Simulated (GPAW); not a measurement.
# Se K-edge XANES of MgSe (F-43m)

Aim: the near-edge shape at the Se K edge of MgSe (F-43m), and what the core hole does to it.

Method: X-ray absorption from dipole matrix elements to empty bands, plane-wave PAW LDA, in GPAW 26.7.0.

## 1. Set-up

The structure is cubic, space group F-43m (No. 216). Conventional cell: a = 5.938 Å, b = 5.938 Å, c = 5.938 Å, α = 90.00°, β = 90.00°, γ = 90.00°. Se has 4 Mg at 2.57 Å nearest. Mg has 4 Se at 2.57 Å nearest. Farther neighbours and most contacts between anions are not listed.

Structure file:

```cif
data_structure
_symmetry_space_group_name_H-M 'F-43m'
_symmetry_Int_Tables_number 216
_cell_length_a 5.9379
_cell_length_b 5.9379
_cell_length_c 5.9379
_cell_angle_alpha 90.000
_cell_angle_beta 90.000
_cell_angle_gamma 90.000
_cell_volume 209.36
loop_
_atom_site_label
_atom_site_type_symbol
_atom_site_symmetry_multiplicity
_atom_site_Wyckoff_symbol
_atom_site_fract_x
_atom_site_fract_y
_atom_site_fract_z
_atom_site_occupancy
Se1 Se 4 c 0.25000 0.25000 0.25000 1
Mg1 Mg 4 a 0.00000 0.00000 0.00000 1
```

## 2. The field without a hole

A plain self-consistent run shows whether there is a gap, which decides the set-up of the core-hole run.

Input file scf.py:

```python
import numpy as np
from ase import Atoms
from ase.parallel import parprint, paropen
from gpaw import GPAW, PW, FermiDirac, Mixer, MixerDif, setup_paths
from gpaw.test import gen
setup_paths.insert(0, '.')
gen('Se', name='nch1s', xcname='LDA', corehole=(1, 0, 0), write_xml=True)
from gpaw.mpi import world
world.barrier()

atoms = Atoms('SeMg',
    cell=[[0, 2.96892769, 2.96892769],
     [2.96892769, 0, 2.96892769],
     [2.96892769, 2.96892769, 0]],
    scaled_positions=[[0.75, 0.75, 0.75],
     [0, 0, 0]],
    pbc=True)
atoms.calc = calc = GPAW(legacy_gpaw=True, mode=PW(430), xc='LDA', setups={0: 'nch1s'},
    kpts={'size': (7, 7, 7), 'gamma': True}, occupations=FermiDirac(0.05),
    charge=0, mixer=Mixer(0.1, 5, 50), maxiter=150,
    convergence={'density': 0.0001}, txt='scf.txt')
energy = atoms.get_potential_energy() + calc.get_reference_energy()
ef = calc.get_fermi_level()
out = dict(energy=energy, fermi=ef, forces=atoms.get_forces().tolist())
parprint(f'all-electron energy {energy:.4f} eV, Fermi level {ef:.4f} eV')
ev = np.array([[calc.get_eigenvalues(k, s) for k in range(len(calc.get_ibz_k_points()))] for s in range(calc.get_number_of_spins())])
out['homo'], out['lumo'], out['counts'] = ev[ev < ef].max(), ev[ev > ef].min(), sorted(set((ev < ef).sum((0, 2)).tolist()))
out['filled'] = (ev[:, 0] < ef).sum(1).tolist()
import json
with paropen('out.json', 'w') as f:
    json.dump(out, f)
```

Started as:

```console
$ OMP_NUM_THREADS=1 mpirun -n 4 gpaw python scf.py
```

Numbers of over 12 decimals in the logs are rounded to 6 here.

The program printed:

```text
Input parameters:
  convergence: {density: 0.0001}
  kpts: {gamma: True,
         size: (7, 7, 7)}
  maxiter: 150
  mixer: {backend: pulay,
          beta: 0.1,
          method: separate,
          nmaxold: 5,
          weight: 50}
  mode: {ecut: 430.0,
         name: pw}
  occupations: {fixmagmom: False,
                name: fermi-dirac,
                width: 0.05}
  setups: {0: nch1s}

Initialize ...

[... PAW data sets ...]

Reference energy: -71444.403651  # eV

Spin-paired calculation

[... convergence settings ...]
Symmetries present (total): 24
  [... symmetry matrices ...]

343 k-points: 7 x 7 x 7 Monkhorst-Pack grid
20 k-points in the irreducible part of the Brillouin zone
       k-points in crystal coordinates                weights
   0:     0.00000000    0.00000000    0.00000000          1/343
   1:     0.14285714    0.14285714    0.00000000          6/343
   2:     0.14285714    0.14285714    0.14285714          8/343
   3:     0.28571429    0.14285714    0.14285714         12/343
   4:     0.28571429    0.28571429    0.00000000          6/343
   5:     0.28571429    0.28571429    0.14285714         24/343
   6:     0.28571429    0.28571429    0.28571429          8/343
   7:     0.42857143   -0.28571429   -0.28571429         12/343
   8:     0.42857143    0.28571429   -0.42857143         48/343
   9:     0.42857143    0.28571429   -0.28571429         24/343
          ...
  19:     0.42857143    0.42857143    0.42857143          8/343

Wave functions: Plane wave expansion
  Cutoff energy: 430.000 eV
  Number of coefficients (min, max): 1046, 1073
  Pulay-stress correction: 0.000000 eV/Ang^3 (de/decut=0.000000)
  Using FFTW library
  Wavefunction extrapolation:
    Improved wavefunction reuse through dual PAW basis

Occupation numbers: Fermi-Dirac:
  width: 0.0500  # eV

Eigensolver
   Davidson(niter=2)

Densities:
  Coarse grid: 21*21*21 grid
  Fine grid: 42*42*42 grid
  Total Charge: 0.000000

Density mixing:
  Method: separate
  Backend: pulay
  Linear mixing parameter: 0.1
  old densities: 5
  Width of damping distribution: 1.1
  Damping of long wavelength oscillations: 50

[... Hamiltonian set-up ...]
Number of atoms: 2
Number of atomic orbitals: 12
Number of bands in calculation: 12
Number of valence electrons: 16
Bands to converge: occupied

... initialized

Initializing position-dependent things.

Density initialized from atomic densities
Creating initial wave functions:
  12 bands from LCAO basis set

                     Se

       Mg

Atomic positions and initial magnetic moments

Positions:
   0 Se     4.453392    4.453392    4.453392    ( 0.0000,  0.0000,  0.0000)
   1 Mg     0.000000    0.000000    0.000000    ( 0.0000,  0.0000,  0.0000)

Unit cell:
           periodic     x           y           z      points  spacing
  1. axis:    yes    0.000000    2.968928    2.968928    21     0.1632
  2. axis:    yes    2.968928    0.000000    2.968928    21     0.1632
  3. axis:    yes    2.968928    2.968928    0.000000    21     0.1632

  Lengths:   4.198698   4.198698   4.198698
  Angles:   60.000000  60.000000  60.000000

Effective grid spacing dv^(1/3) = 0.1781

iter:   1    -8.799699
iter:   2    -8.688584   -1.11  -1.11
iter:   3    -8.490610   -1.27  -1.19
iter:   4    -8.489193   -2.20  -1.58
iter:   5    -8.487245c  -2.85  -1.76
iter:   6    -8.486891c  -3.49  -2.67
iter:   7    -8.486959c  -4.41  -3.10
iter:   8    -8.486828c  -4.85  -2.92
iter:   9    -8.486828c  -5.70  -3.81
iter:  10    -8.486830c  -6.09  -3.76
iter:  11    -8.486828c  -6.57  -3.91
iter:  12    -8.486828c  -7.02  -4.45c
iter:  13    -8.486828c  -7.36  -4.45c
iter:  14    -8.486828c  -7.62c -4.41c

Converged after 14 iterations.

Dipole moment: (3.163825, 3.163825, 3.163825) |e|*Ang

Energy contributions relative to reference atoms: (reference = -71444.403651)

Kinetic:         +9.743233
Potential:       -8.797792
External:        +0.000000
XC:              -9.314772
Entropy (-ST):   -0.000000
Local:           -0.117497
SIC:             +0.000000
--------------------------
Free energy:     -8.486828
Extrapolated:    -8.486828

Showing only first 2 kpts
 Kpt  Band  Eigenvalues  Occupancy
  0     6      1.78641    2.00000
  0     7      1.78641    2.00000
  0     8      4.19865    0.00000
  0     9      8.80263    0.00000

  1     6      1.52793    2.00000
  1     7      1.52793    2.00000
  1     8      5.46540    0.00000
  1     9      8.06035    0.00000

Fermi level: 2.77954

Gap: 2.412 eV
Transition (v -> c):
  (s=0, k=0, n=7, [0.00, 0.00, 0.00]) -> (s=0, k=0, n=8, [0.00, 0.00, 0.00])
No difference between direct/indirect transitions

Forces in eV/Ang:
  0 Se   -0.00000    0.00000    0.00000
  1 Mg   -0.00000    0.00000    0.00000
Scalar-relativistic atomic LDA calculation for Se (Selenium, Z=34)
Core hole in 1s state (1s occupation: 2.0)
600 radial gridpoints.
|------------------------------------------------|
|------------------------------------------------|
[... the atom generator's iteration count ...]

Energy contributions:
-------------------------
Kinetic:    +2473.673807
XC:           -84.568572
Potential:  -4815.191637
-------------------------
Total:      -2426.086403

state      eigenvalue         ekin         rmax
-----------------------------------------------
1s^2.0 :  -458.454063   585.610500        0.029
2s^2.0 :   -58.944272   113.958427        0.165
2p^6.0 :   -51.926385   111.024402        0.132
3s^2.0 :    -7.811225    26.858720        0.503
3p^6.0 :    -5.612216    24.321149        0.500
3d^10.0:    -1.962010    19.216000        0.451
4s^2.0 :    -0.642093     3.714776        1.502
4p^4.0 :    -0.244602     2.288913        1.798
-----------------------------------------------
(units: Bohr and Hartree)

Generating PAW setup
Kinetic energy of the core from tauc = 2487.595922
Cutoffs:
rc(s)=1.600
rc(p)=1.900
rc(d)=1.600
rc(vbar)=1.440
rc(comp)=1.600
rc(nct)=1.900

Kinetic energy of the core states: 2457.088603
Charge: 0.0
Core electrons: 28.0
Valence electrons: 6.0
Pseudo-core charge: 1.089569
Shape function alpha=3.906
Pseudo-electron charge 7.390631
state    eigenvalue         norm
--------------------------------
4s(2) :    -0.642093     1.095786
*s    :     0.357907
4p(4) :    -0.244602     1.027373
*p    :     0.755398
*d    :     0.000000
--------------------------------

Diagonalizing with gridspacing h=0.050

state   all-electron     PAW
-------------------------------
4s:      -0.642093    -0.642657
4p:      -0.244602    -0.244988
*d:                    0.040490
*f:                    0.073581
-------------------------------
all-electron energy -71452.8905 eV, Fermi level 2.7795 eV
```

The job ended after 3.9 s (4 MPI ranks of Arm Neoverse V2, shared host; peak memory 0.16 GiB).

The mesh shows a gap of 2.41 eV, so the hole is first treated in a charged cell, without the excited electron.

## 3. Spectrum without a core hole, Se atom 1

Without a hole the spectrum is the empty density of states of the right symmetry on the absorber, weighted by matrix elements. It needs only the small cell and serves as the baseline. The data set with a hole of occupation 0 only carries the core orbital.

The absorber has 4 Mg at 2.57 Å (tetrahedral, site symmetry -43m).

Input file xas.py:

```python
import numpy as np
from ase import Atoms
from ase.parallel import parprint, paropen
from gpaw import GPAW, PW, FermiDirac, Mixer, MixerDif, setup_paths
from gpaw.test import gen
setup_paths.insert(0, '.')
gen('Se', name='nch1s', xcname='LDA', corehole=(1, 0, 0), write_xml=True)
from gpaw.mpi import world
world.barrier()

atoms = Atoms('SeMg',
    cell=[[0, 2.96892769, 2.96892769],
     [2.96892769, 0, 2.96892769],
     [2.96892769, 2.96892769, 0]],
    scaled_positions=[[0.75, 0.75, 0.75],
     [0, 0, 0]],
    pbc=True)
atoms.calc = calc = GPAW(legacy_gpaw=True, mode=PW(430), xc='LDA', setups={0: 'nch1s'},
    kpts={'size': (7, 7, 7), 'gamma': True}, occupations=FermiDirac(0.02),
    charge=0, mixer=Mixer(0.1, 5, 50), maxiter=150,
    convergence={'density': 0.0001}, txt='scf.txt')
energy = atoms.get_potential_energy() + calc.get_reference_energy()
ef = calc.get_fermi_level()
out = dict(energy=energy, fermi=ef, forces=atoms.get_forces().tolist())
parprint(f'all-electron energy {energy:.4f} eV, Fermi level {ef:.4f} eV')
ev = np.array([[calc.get_eigenvalues(k, s) for k in range(len(calc.get_ibz_k_points()))] for s in range(calc.get_number_of_spins())])
out['homo'], out['lumo'], out['counts'] = ev[ev < ef].max(), ev[ev > ef].min(), sorted(set((ev < ef).sum((0, 2)).tolist()))
out['filled'] = (ev[:, 0] < ef).sum(1).tolist()

from ase.units import Ha
from gpaw.xas import dipole_matrix_elements
nb = int(calc.get_number_of_electrons() / 2) + 34
top = nb
nscf = calc.fixed_density(kpts={'size': (4, 4, 4), 'gamma': True},
    convergence={'eigenstates': 1.0}, txt='nscf.txt')
nscf.diagonalize_full_hamiltonian(nbands=nb)
cell = atoms.cell.array
ops = [cell.T @ U.T @ np.linalg.inv(cell.T) for U in nscf.wfs.kd.symmetry.op_scc]
filled = [8]  # bands filled in the ground state, by spin
E = np.arange(-25, 34, 0.1)
fwhm = np.interp(E, [4, 25], [2.33, 3.5])
Y, X, zero, highest = 0, 0, 1e9, 1e9
for spin in range(nscf.get_number_of_spins()):
    wfs = nscf.wfs
    A = dipole_matrix_elements(wfs.setups[0])
    eps = np.zeros((wfs.kd.nibzkpts, nb))
    d = np.zeros((3, A.shape[1], wfs.kd.nibzkpts, nb), complex)
    for kpt in wfs.kpt_u:
        if kpt.s == spin and 0 in kpt.P_ani:
            eps[kpt.k] = kpt.eps_n * Ha
            d[:, :, kpt.k] = (kpt.weight * wfs.nspins / 2) ** 0.5 * np.inner(A, kpt.P_ani[0])
    world.sum(eps)
    world.sum(d)
    T = np.einsum('amkn,bmkn->abkn', d, d.conj()).real
    T = sum(np.einsum('ai,ijkn,bj->abkn', R, T, R) for R in ops) / len(ops)
    empty = np.ones_like(eps, bool) & (np.arange(nb) >= filled[spin])
    zero, highest = min(zero, eps[empty].min()), min(highest, eps[:, top - 1].min())
    lines = [(eps, T, empty)] if spin == 0 else lines + [(eps, T, empty)]
for eps, T, empty in lines:
    f = np.einsum('aakn->akn', T).reshape(3, -1)
    x = eps.ravel() - zero
    w = np.interp(x, E, fwhm) / 2.35482
    g = np.exp(-0.5 * ((E[:, None] - x) / w) ** 2) / (w * (2 * np.pi) ** 0.5)
    Y = Y + (f * empty.ravel()) @ g.T
    X = X + (f * ~empty.ravel()) @ g.T
out.update(E=E.round(2).tolist(), xas=Y.tolist(), xes=X.tolist(), zero=zero, valid=highest - zero, nk=len(eps), nb=nb)
for i in range(0, len(E), 10):
    parprint(f'{E[i]:7.2f}', *(f'{v:10.3e}' for v in Y[:, i]))
import json
with paropen('out.json', 'w') as f:
    json.dump(out, f)
```

Started as:

```console
$ OMP_NUM_THREADS=1 mpirun -n 4 gpaw python xas.py
```

The program printed:

```text
Input parameters:
  convergence: {density: 0.0001}
  kpts: {gamma: True,
         size: (7, 7, 7)}
  maxiter: 150
  mixer: {backend: pulay,
          beta: 0.1,
          method: separate,
          nmaxold: 5,
          weight: 50}
  mode: {ecut: 430.0,
         name: pw}
  occupations: {fixmagmom: False,
                name: fermi-dirac,
                width: 0.02}
  setups: {0: nch1s}

Initialize ...

[...]
*p    :     0.755398
*d    :     0.000000
--------------------------------

Diagonalizing with gridspacing h=0.050

state   all-electron     PAW
-------------------------------
4s:      -0.642093    -0.642657
4p:      -0.244602    -0.244988
*d:                    0.040490
*f:                    0.073581
-------------------------------
all-electron energy -71452.8905 eV, Fermi level 2.4795 eV
[...]
32.00  9.816e-08  9.816e-08  9.816e-08
  33.00  9.349e-08  9.349e-08  9.349e-08
[key lines of the parts left out:]
Converged after 14 iterations.
Dipole moment: (3.163825, 3.163825, 3.163825) |e|*Ang
Free energy:     -8.486828
Fermi level: 2.47954
```

The job ended after 9.6 s (4 MPI ranks; peak memory 0.29 GiB; 38 s of CPU time).

The Se K spectrum, Se atom 1, no core hole (energy from the lowest empty level; intensity scaled to a mean of 1 over the first 20 eV):

```csv
E (eV),intensity
-2.0,0.00
-1.0,0.00
0.0,0.04
1.0,0.19
2.0,0.48
3.0,0.98
4.0,1.56
5.0,1.66
6.0,1.22
7.0,0.95
8.0,1.17
9.0,1.22
10.0,1.02
11.0,0.91
12.0,0.74
13.0,0.54
14.0,0.70
15.0,1.28
16.0,1.74
17.0,1.56
18.0,1.02
19.0,0.62
20.0,0.55
21.0,0.78
22.0,1.18
23.0,1.47
24.0,1.44
25.0,1.13
26.0,0.75
27.0,0.46
28.0,0.33
29.0,0.39
30.0,0.60
31.0,0.84
32.0,0.96
```

Main maxima below 30 eV (height): 4.6 eV (1.71), 8.6 eV (1.25), 16.2 eV (1.76) and 23.4 eV (1.50). A K edge sees empty p states on the absorber.

The same matrix elements for filled bands give the Se K emission of Se atom 1 (ground-state approximation; energy from the lowest empty level, largest value 1):

```csv
E (eV),emission
-24.00,0.00
-23.25,0.00
-22.50,0.00
-21.75,0.00
-21.00,0.00
-20.25,0.00
-19.50,0.00
-18.75,0.00
-18.00,0.00
-17.25,0.00
-16.50,0.00
-15.75,0.00
-15.00,0.00
-14.25,0.00
-13.50,0.00
-12.75,0.00
-12.00,0.00
-11.25,0.00
-10.50,0.00
-9.75,0.00
-9.00,0.00
-8.25,0.00
-7.50,0.02
-6.75,0.09
-6.00,0.25
-5.25,0.50
-4.50,0.77
-3.75,0.97
-3.00,0.95
-2.25,0.64
-1.50,0.28
-0.75,0.07
0.00,0.01
0.75,0.00
1.50,0.00
2.25,0.00
3.00,0.00
```

Emission maxima: -3.4 eV (1.00).

## 4. Reference energy of the supercell

The photon energy needs a difference of total energies, so the cell and mesh of the coming hole run are first run without a hole.

Changes to scf.py since step 2:

```diff
@@ -10,11 +10,21 @@
 
-atoms = Atoms('SeMg',
-    cell=[[0, 2.96892769, 2.96892769],
-     [2.96892769, 0, 2.96892769],
-     [2.96892769, 2.96892769, 0]],
-    scaled_positions=[[0.75, 0.75, 0.75],
-     [0, 0, 0]],
+atoms = Atoms('Se6Mg6',
+    cell=[[-5.93785539, -2.96892769, -2.96892769],
+     [5.93785539, -2.96892769, -2.96892769],
+     [-2.96892769, -5.93785539, 2.96892769]],
+    scaled_positions=[[0.875, 0.625, 0],
+     [0.375, 0.125, 0],
+     [0.20833333, 0.625, 0.33333333],
+     [0.70833333, 0.125, 0.33333333],
+     [0.54166667, 0.625, 0.66666667],
+     [0.04166667, 0.125, 0.66666667],
+     [0, 0, 0],
+     [0.5, 0.5, 0],
+     [0.33333333, 0, 0.33333333],
+     [0.83333333, 0.5, 0.33333333],
+     [0.66666667, 0, 0.66666667],
+     [0.16666667, 0.5, 0.66666667]],
     pbc=True)
 atoms.calc = calc = GPAW(legacy_gpaw=True, mode=PW(430), xc='LDA', setups={0: 'nch1s'},
-    kpts={'size': (7, 7, 7), 'gamma': True}, occupations=FermiDirac(0.05),
+    kpts={'size': (2, 2, 2), 'gamma': True}, occupations=FermiDirac(0.02),
     charge=0, mixer=Mixer(0.1, 5, 50), maxiter=150,
```

Started as:

```console
$ OMP_NUM_THREADS=1 mpirun -n 4 gpaw python scf.py
```

The program printed:

```text
Input parameters:
  convergence: {density: 0.0001}
  kpts: {gamma: True,
         size: (2, 2, 2)}
  maxiter: 150
  mixer: {backend: pulay,
          beta: 0.1,
          method: separate,
          nmaxold: 5,
          weight: 50}
  mode: {ecut: 430.0,
         name: pw}
  occupations: {fixmagmom: False,
                name: fermi-dirac,
                width: 0.02}
  setups: {0: nch1s}

Initialize ...

[...]
4s(2) :    -0.642093     1.095786
*s    :     0.357907
4p(4) :    -0.244602     1.027373
*p    :     0.755398
*d    :     0.000000
--------------------------------

Diagonalizing with gridspacing h=0.050

state   all-electron     PAW
-------------------------------
4s:      -0.642093    -0.642657
4p:      -0.244602    -0.244988
*d:                    0.040490
*f:                    0.073581
-------------------------------
all-electron energy -428717.2534 eV, Fermi level 2.4795 eV
[key lines of the parts left out:]
Converged after 16 iterations.
Dipole moment: (-2.435839, 8.259241, 8.259242) |e|*Ang
Free energy:    -50.831454
Fermi level: 2.47953
```

Run time: 22 s. Hardware: 4 MPI ranks; peak memory 0.28 GiB.

Reference energy: -428717.253 eV with the cores included.

(Part 1 of 2 ends here.)

[Banner, clock and machine lines of the logs are left out without a mark of their own.]

[Logs are printed without paths, hosts, clocks, repeated set-up lines and the standing remarks that a program may print on its own settings, such as how far it seeks lower states.]

[Hosts, paths, dates, database ids (printed as entryN), source tags and the programs' standing remarks are cut or masked in the printed files.]

[Lists of maxima count a maximum above −3 eV only where it reaches 4 % of the highest in the window and stands out from its surroundings by 2 % of it (1.5 % where it reaches 55 %); shoulders and weaker maxima are passed over, and of the rest the first, up to two pre-edge ones and the few strongest are named.]
